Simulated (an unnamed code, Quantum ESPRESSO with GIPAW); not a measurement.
# Solid-state NMR of NH4F by GIPAW, part 2 of 2

Aim: the magnetic shielding tensor of every site in NH4F and the field gradients at its nuclei.

Quantum ESPRESSO with GIPAW; PBEsol.

So far. Step 3 (Shieldings): An axis of order three or more runs through F, N and H(2), so two principal values coincide and the skew is ±1. In this run the largest span is that of H(2) (site symmetry 3m), with principal values 5.64, 5.64 and 36.86 ppm. On H(1) the most shielded direction lies along its short bond to N. On H(2) the most shielded direction lies along its short bond to N.

### Step 4. Field gradients

Level of this step: DFT, PBEsol, plane-wave PAW, default files, scalar-relativistic, field gradients (unnamed code).

2H and 14N have a quadrupole moment, which couples to the field gradient and broadens the lines. The gradient is a property of the ground-state density and needs no response; it is taken from a second code that counts the whole PAW charge. C_Q = eQV_zz/h, with Q = 0.00285783 barn for 2H, 0.02044 barn for 14N.

This step: DFT, PBEsol, plane-wave PAW, default files (PAW set soft_2), scalar-relativistic, field gradients (unnamed code), on the same atoms.

input.yaml reads:

```yaml
crystal:
  lattice:
    - [4.436, 0.0, 0.0]
    - [-2.218, 3.8416886912, 0.0]
    - [0.0, 0.0, 7.158]
  atoms:
    - { symbol: F, position: [0.6666666667, 0.3333333333, 0.4978293383] }
    - { symbol: F, position: [0.3333333333, 0.6666666667, -0.0021706617] }
    - { symbol: "N", position: [0.6666666667, 0.3333333333, 0.8742838238] }
    - { symbol: "N", position: [0.3333333333, 0.6666666667, 0.3742838238] }
    - { symbol: H, position: [0.5369327796, 0.0738655592, 0.9233406861] }
    - { symbol: H, position: [0.0738655592, 0.5369327796, 0.4233406861] }
    - { symbol: H, position: [0.5369327796, 0.4630672204, 0.9233406861] }
    - { symbol: H, position: [0.4630672204, 0.9261344408, 0.4233406861] }
    - { symbol: H, position: [0.9261344408, 0.4630672204, 0.9233406861] }
    - { symbol: H, position: [0.4630672204, 0.5369327796, 0.4233406861] }
    - { symbol: H, position: [0.6666666667, 0.3333333333, 0.7263647795] }
    - { symbol: H, position: [0.3333333333, 0.6666666667, 0.2263647795] }
kpoints:
  mp_grid: { grid: [5, 5, 3] }
scf:
  occupations: { method: fixed }
hamiltonian:
  xc: pbesol
output:
  forces: false
  stress: false
  efg: { quadrupole_moments_barn: { "N": 0.02044, H: 0.00285783 } }
```

Launch:

```
dft run input.yaml --threads 8 --pin off --max-ram 16384MiB --backend cpu --events-out ev --progress --plain --runs-dir out
```

Log:

```text
[... set-up, SCF cycles and energies left out ...]
--- PAW observables at the nuclei: V_zz in 10²¹ V/m², potentials from the cell's mean, atoms counted from 1 ---
  atom   1  F  V_zz =    -0.007816   η = 0.0000   by run symmetry: allowed
  atom   2  F  V_zz =    -0.007816   η = 0.0000   by run symmetry: allowed
  atom   3  N  V_zz =    -0.073611   η = 0.0000   by run symmetry: allowed   C_q = -0.0364 MHz
  atom   4  N  V_zz =    -0.073611   η = 0.0000   by run symmetry: allowed   C_q = -0.0364 MHz
  atom   5  H  V_zz =    +2.242954   η = 0.0010   by run symmetry: allowed   C_q = +0.1550 MHz
  atom   6  H  V_zz =    +2.242954   η = 0.0010   by run symmetry: allowed   C_q = +0.1550 MHz
  atom   7  H  V_zz =    +2.242954   η = 0.0010   by run symmetry: allowed   C_q = +0.1550 MHz
  atom   8  H  V_zz =    +2.242954   η = 0.0010   by run symmetry: allowed   C_q = +0.1550 MHz
  atom   9  H  V_zz =    +2.242954   η = 0.0010   by run symmetry: allowed   C_q = +0.1550 MHz
  atom  10  H  V_zz =    +2.242954   η = 0.0010   by run symmetry: allowed   C_q = +0.1550 MHz
  atom  11  H  V_zz =    +2.190678   η = 0.0000   by run symmetry: allowed   C_q = +0.1514 MHz
  atom  12  H  V_zz =    +2.190678   η = 0.0000   by run symmetry: allowed   C_q = +0.1514 MHz
[the lines on potentials at the nuclei are left out]
```

Run time: 1 s. Hardware: 8 threads of Arm Neoverse V2, shared host; peak memory 0.39 GiB.

The same from gipaw.x, job efg, which warns that it leaves out the neighbours' augmentation charge. V_zz in 10²¹ V/m²:

```csv
site,unnamed code,gipaw.x,"η_Q, first","η_Q, second"
F,-0.008,-0.010,0.00,0.00
N,-0.074,-0.065,0.00,0.00
H(1),2.243,3.038,0.00,0.00
H(2),2.191,3.005,0.00,0.00
```

Among gradients over 0.05 the ratio is farthest from one on H(2), by 37 %; the first column is used below.

### Step 5. From shieldings to shifts

A shielding is counted from the bare nucleus and a shift from a reference compound, with the opposite sign. A fitted line does better than one reference, as its slope takes up part of the functional's error. For ¹H and ⁷Li, with little paramagnetic shielding, slope and scatter come mostly from geometry, vibration and the shape term.

To turn shieldings into shifts, lines fitted to measured solids are used. 1H: δ = (29.71 − σ) / 1.204, zero at TMS, fitted to 11 measured values, from Ca(BH4)2, Ca(OH)2, CsH2PO4, LiBH4, LiH, MgH2, NaH, NaOH and NH4H2PO4, with a scatter of 0.61 ppm r.m.s., with σ taken with the shape term of a sphere (5.0 ppm here). Kinds of site that fitted badly were split off after the misses were seen, so the scatter is that of the points kept.

Covalently bonded atoms count as neighbours within 1.18 times the sum of their radii. Otherwise a cation's neighbours lie within 1.2 times its shortest bond (1.3 for large cations, each anion's radius taken off where they differ), and an anion's are the cations that count it.

```csv
site,atom no.,atoms in cell,surroundings,bonds (Å),δ_iso (ppm),C_Q (MHz),η_Q
F,1,2,accepts 4 H bonds,1.64 to 1.65,-,-,-
N,3,2,bound to H4,1.057,-,-0.04,0.00
H(1),5,6,"bound to N, H bond to F at 1.65 Å",1.057,7.01,0.155,0.00
H(2),11,2,"bound to N, H bond to F at 1.64 Å",1.059,7.23,0.151,0.00
```

The 2 H sites spread over 0.27 ppm in shielding, from H(2) (least shielded) to H(1).

Simulated spectrum, 1H MAS at 100 kHz, 20 T (851.5 MHz), lines broadened by 0.5 ppm; rigid lattice, with dipolar and J couplings left out: a single narrow line at 7.06 ppm.

At this broadening the 2 sites give 1 resolved isotropic line.

### Step 6. Result

Each row names what was changed: another functional shows how far the paramagnetic term hangs on the exchange-correlation form; another cutoff tests the basis; another mesh tests the sampling of the zone.

Changes of σ_iso (ppm) against the run above (PBEsol, cutoffs 55 and 340 Ry, mesh 4×4×2).

```csv
run,f-sum miss,F,N,H(1),H(2)
LDA,0.010,-13.0,-1.8,-0.22,-0.22
cutoffs 40 and 340 Ry (coarse on purpose),0.034,+0.6,-0.3,-0.09,-0.09
mesh 3×3×2 (coarse on purpose),0.0097,-1.4,-0.3,+0.01,-0.01
```

The largest move is -13.0 ppm, on F, from LDA.

### Step 7. Summary of results

* 1H shift: 7.23, 7.01 ppm
* 2H size of C_Q: 0.151, 0.155 MHz
* 19F shielding without shape term: 227.2 ppm
* 15N shielding without shape term: 209.3 ppm
* 14N size of C_Q: 0.04 MHz

1H has 2 sites, in the ratio 1:3: H(2) (bound to N, H bond to F at 1.64 Å) at a shift of 7.23 and H(1) (bound to N, H bond to F at 1.65 Å) at a shift of 7.01 ppm. The closest two lie 0.22 ppm apart, less than the scatter of the reference line; errors within one crystal cancel in part, but their order is not certain. A finer mesh and a higher cutoff were not carried through on these files. The run with cutoffs 40 and 340 Ry is off by 0.087 ppm on H(1), and by 0.58 ppm at most. The largest change with the functional is 13.0 ppm in absolute shielding; part of that drops out once each functional has its own reference line. Hydrogen's values are less sure: spans of ¹H carry errors of some ppm on PAW files, the bulk susceptibility matters on its narrow scale, and it is treated as a fixed classical nucleus at 0 K. Groups such as NH4 often reorient fast at room temperature, which averages anisotropies and couplings that this rigid-lattice calculation keeps whole. This build of gipaw.x prints that it is not audited and that its numbers are no references by themselves. It also reports spline_ps as false although the input sets it; why was not traced. The sphere term behind these shifts is unreliable in hexagonal and trigonal cells, by up to a few ppm.

[Banner, clock, file and message-heading lines were taken out of the pw.x and gipaw.x logs.]

[Logs are printed without paths, hosts, clocks, repeated set-up lines and the standing remarks that a program may print on its own settings, such as how far it seeks lower states.]

[Hosts, paths, dates, database ids (printed as entryN), source tags and the programs' standing remarks are cut or masked in the printed files.]

[Where no reference line passes its bar on scatter, no shift is given, so a measured shift of this compound may stand uncompared.]

[This study's Quantum ESPRESSO runs used a patched development version (8.0dev).]
